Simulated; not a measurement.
# BAs (F-43m): modes against uniaxial strain along [110], part 3 of 3

Aim: how do the optical modes of BAs (F-43m) shift and split under this strain?

DFT PBE, scalar-relativistic, plane waves, PAW; PAW set soft_1.

So far, mean static dielectric tensor (ions relaxed, fixed cell): step 4 (modes at rest) 9.94.

## 7. A member of the series: uniaxial strain of -4 % along [110] (continued)

The steps of the relaxation:

| step | energy less that of the first step (eV) | largest force component (eV/Å) | pressure (GPa) | volume (Å³) |
| --- | --- | --- | --- | --- |
| 1 | 0.0000 | 0.0871 | 4.84 | 26.90 |
| 2 | -0.0003 | 0.0309 | 4.45 | 26.96 |
| 3 | -0.0003 | 0.0012 | 4.41 | 26.97 |
| 4 | -0.0003 | 0.0004 | 4.44 | 26.96 |
| 5 | -0.0003 | 0.0000 | 4.44 | 26.96 |
| 6* | -0.0004 | 0.0000 | 4.44 | 26.96 |

Relaxation steps marked * repeat the geometry before them on a plane-wave basis chosen anew for their cell, so energy and pressure can jump there.

Forces are held to the 4 operations that the run works with; a distortion that breaks them can't arise in this run.

| conventional cell, symmetrised | before | after | change |
| --- | --- | --- | --- |
| a (Å) | 3.265 | 3.265 | +0.0 % |
| b (Å) | 3.403 | 3.403 | +0.0 % |
| c (Å) | 4.843 | 4.854 | +0.2 % |
| volume (Å³/atom) | 13.45 | 13.48 | +0.2 % |

Final coordinates:

```xyz
2
Lattice="-0.0490 2.3574 2.4269 2.3574 -0.0490 2.4269 2.3085 2.3085 0.0000" Properties=species:S:1:pos:R:3 pbc="T T T"
B     0.0000    0.0000    0.0093
As    3.4627    3.4627    3.6310
```

This step gave:

```
pressure          : 4.438 GPa
gap on the k-mesh : 0.7549 eV
volume per atom   : 13.48 Å³
```

The largest force component left is 0.0065 meV/Å.

## 8. Zone-centre modes of the member: uniaxial strain of -4 % along [110]

The zone-centre modes follow for uniaxial strain of -4 % along [110].

The input, input.yaml:

```yaml
crystal:
  lattice:
    - [-0.0489722382, 2.3574496892, 2.4268619208]
    - [2.3574496892, -0.0489722382, 2.4268619208]
    - [2.308477451, 2.308477451, 0.0]
  atoms:
    - { symbol: B, position: [0.0019096557, 0.0019096557, -0.0019096557] }
    - { symbol: As, position: [0.7480903443, 0.7480903443, 0.7519096557] }
kpoints:
  mp_grid: { grid: [12, 12, 12] }
hamiltonian:
  xc: pbe
  pseudopotentials: { kind: paw, paw: { folder: soft_1 } }
scf:
  occupations: { method: fixed }
output:
  eigenvalues: true
phonons:
  method: dfpt
```

Run with:

```bash
$ dft run input.yaml --threads 4 --pin off --max-ram 10240MiB --backend cpu --events-out ev --progress --plain --runs-dir out
```

Numbers of over 12 decimals in the logs are rounded to 6 here.

Output:

```text
[...]
Crystal: 2 atoms, lattice volume = 26.963 Å³
Basis set: ecut = 420 eV, 533 PW (Γ), exchange–correlation on 48×48×48 points (8 copies of the dense FFT grid, shifted against one another)
Bands: 13, of which v1, the nominal top of the filled ones, is band 9 counted from 1 (8 counted from 0)
Symmetry: 4 space group operations
k-points: 476 of 1728 (irreducible under 2 space group operations, time reversal used)
[...]
k-point 1: bands = [... 5 lower, -4.5134, 9.9540, 10.5517, 10.6318, 14.1078, 14.1999, 14.6110, 16.5315]
  k-point 2: bands = [... 5 lower, -4.1582, 8.0888, 10.0634, 10.0913, 14.0296, 14.7819, 15.1364, 17.7902]
  k-point 475: bands = [... 5 lower, -0.5698, 2.1372, 6.6136, 7.2842, 12.0900, 13.0106, 22.2458, 22.4374]
[...]
ASR residual: 2.008e-4 → 0.000e0 eV/Å²; symmetrization residual: 5.105e-7 eV/Å²
  ASR residual per site (eV/Å²): 4.54e-5 2.01e-4
  Γ frequencies (cm⁻¹): 0.00 0.00 0.00 679.68 697.21 713.95
[...]
[key lines of the parts left out:]
SCF converged after 9 iterations
Free energy (F): -5012.067091 eV
Fermi energy:    11.171275 eV
```

It took 15 s on 4 threads of Arm Neoverse V2, shared host; peak memory 0.75 GiB; 57 s of CPU time.

Numbers from this step:

```
sum-rule residual before enforcement                    : 2.01e-4 eV/Å²
highest optical mode at the zone centre (no LO-TO term) : 714.0 cm⁻¹
lowest optical zone-centre mode                         : 679.7 cm⁻¹
```

Without the LO-TO term. Patterns of degenerate modes are one choice out of their space. The modes at Γ (shares of kinetic energy by element, %):

| mode | frequency (cm⁻¹) | symmetry | B % | As % |
| --- | --- | --- | --- | --- |
| 1 | 0.0 | acoustic | 13 | 87 |
| 2 | 0.0 | acoustic | 13 | 87 |
| 3 | 0.0 | acoustic | 13 | 87 |
| 4 | 679.7 | B2 | 87 | 13 |
| 5 | 697.2 | A1 | 87 | 13 |
| 6 | 714.0 | B1 | 87 | 13 |

Without the LO-TO term the lowest optical mode is real, 680 cm⁻¹, and the highest lies at 714.0 cm⁻¹.

## 9. All members side by side

The members are set side by side, also those not shown above.

Stress is positive in compression; energies are extrapolated to zero smearing, and E0 is that at rest; the edges not held and the atoms are relaxed in each cell. State of the crystal along the series:

| strain (%) | stress along the axis (GPa) | free strain along [-110] (%) | free strain along [001] (%) | E - E0 (meV/atom) | gap on mesh (eV) |
| --- | --- | --- | --- | --- | --- |
| -4 | 13.31 | 0.0731 | 0.9231 | 22.36 | 0.7549 |
| -3 | 9.689 | 0.0558 | 0.6941 | 12.31 | 0.8813 |
| -2 | 6.269 | 0.03523 | 0.4638 | 5.355 | 0.9994 |
| -1 | 3.041 | 0.01801 | 0.232 | 1.315 | 1.11 |
| 0 | -5.96e-5 | 0 | 0 | 0 | 1.213 |
| 1 | -2.862 | -0.01858 | -0.2332 | 1.259 | 1.105 |
| 2 | -5.549 | -0.03579 | -0.4695 | 4.904 | 0.9847 |
| 3 | -8.07 | -0.05005 | -0.7065 | 10.79 | 0.8587 |
| 4 | -10.43 | -0.06531 | -0.9449 | 18.75 | 0.7317 |

Without the LO-TO term; optical modes are counted from below at rest and tracked from member to member by their patterns, and modes that stay within 0.3 cm⁻¹ of each other stand once; labels, where given, are those at rest; the edges not held and the atoms are relaxed in each cell. Optical modes along the series:

| strain (%) | optical mode 1 T2, moving along [110] (cm⁻¹) | optical mode 2 T2, moving along [001] (cm⁻¹) | optical mode 3 T2, moving along [-110] (cm⁻¹) |
| --- | --- | --- | --- |
| -4 | 714 | 697.2 | 679.7 |
| -3 | 705.6 | 692 | 678.8 |
| -2 | 696.7 | 686.9 | 678.1 |
| -1 | 687.2 | 682 | 677.6 |
| 0 | 677.2 | 677.2 | 677.2 |
| 1 | 666.6 | 672.6 | 677 |
| 2 | 655.6 | 668.2 | 677 |
| 3 | 644.1 | 663.9 | 677 |
| 4 | 632.2 | 659.7 | 677.2 |

Value and slope at zero strain of a cubic (a lower polynomial where under five rows exist) through the rows within 2 % of rest. Slopes at rest:

| mode | frequency (cm⁻¹) | shift per percent of strain (cm⁻¹) | shift per GPa of compressive stress (cm⁻¹) |
| --- | --- | --- | --- |
| optical mode 1 T2, moving along [110] | 677.2 | -10.3 | 3.49 |
| optical mode 2 T2, moving along [001] | 677.2 | -4.67 | 1.58 |
| optical mode 3 T2, moving along [-110] | 677.2 | -0.29 | 0.1 |

## 10. What came out

```yaml
members: 9
highest_optical_mode_at_the_zone_centre_no_lo_to_term_at_rest: 677.2 cm⁻¹
young_s_modulus_along_110: 295 GPa
optical_mode_1_t2_moving_along_110_shift_per_percent: -10.30 cm⁻¹
optical_mode_2_t2_moving_along_001_shift_per_percent: -4.67 cm⁻¹
optical_mode_3_t2_moving_along_minus_110_shift_per_percent: -0.29 cm⁻¹
```

What this shows: The stress changes by 2.95 GPa for each percent, a Young’s modulus of 295 GPa along [110]. For each percent the free edges respond with -0.02 % along [-110] and -0.23 % along [001]. The strain lowers the symmetry: the level at 677.2 cm⁻¹ splits, into 714.0, 697.2 and 679.7 cm⁻¹ at -4 %. Within 2 % of rest optical mode 3 T2, moving along [-110] bends away from a straight line, so a single slope holds only near rest. The fastest shift in the table of slopes is -10.3 cm⁻¹ for each percent (optical mode 1 T2, moving along [110]), or 3.5 cm⁻¹ for each GPa of compressive stress. For small strain, the measured shift of a line that Raman or infrared light can see, divided by its slope, estimates the stress, if the state of stress is of this kind. For infrared-active modes these slopes hold for the transverse lines; longitudinal ones carry the field and shift otherwise. These are harmonic frequencies at zero temperature: anharmonic shifts, linewidths and thermal expansion are left out. Only the zone centre was solved, so an instability at another wavevector cannot show here.

[Logs are printed without paths, hosts, clocks, repeated set-up lines and the standing remarks that a program may print on its own settings, such as how far it seeks lower states.]

[Hosts, paths, dates, database ids (printed as entryN), source tags and the programs' standing remarks are cut or masked in the printed files.]
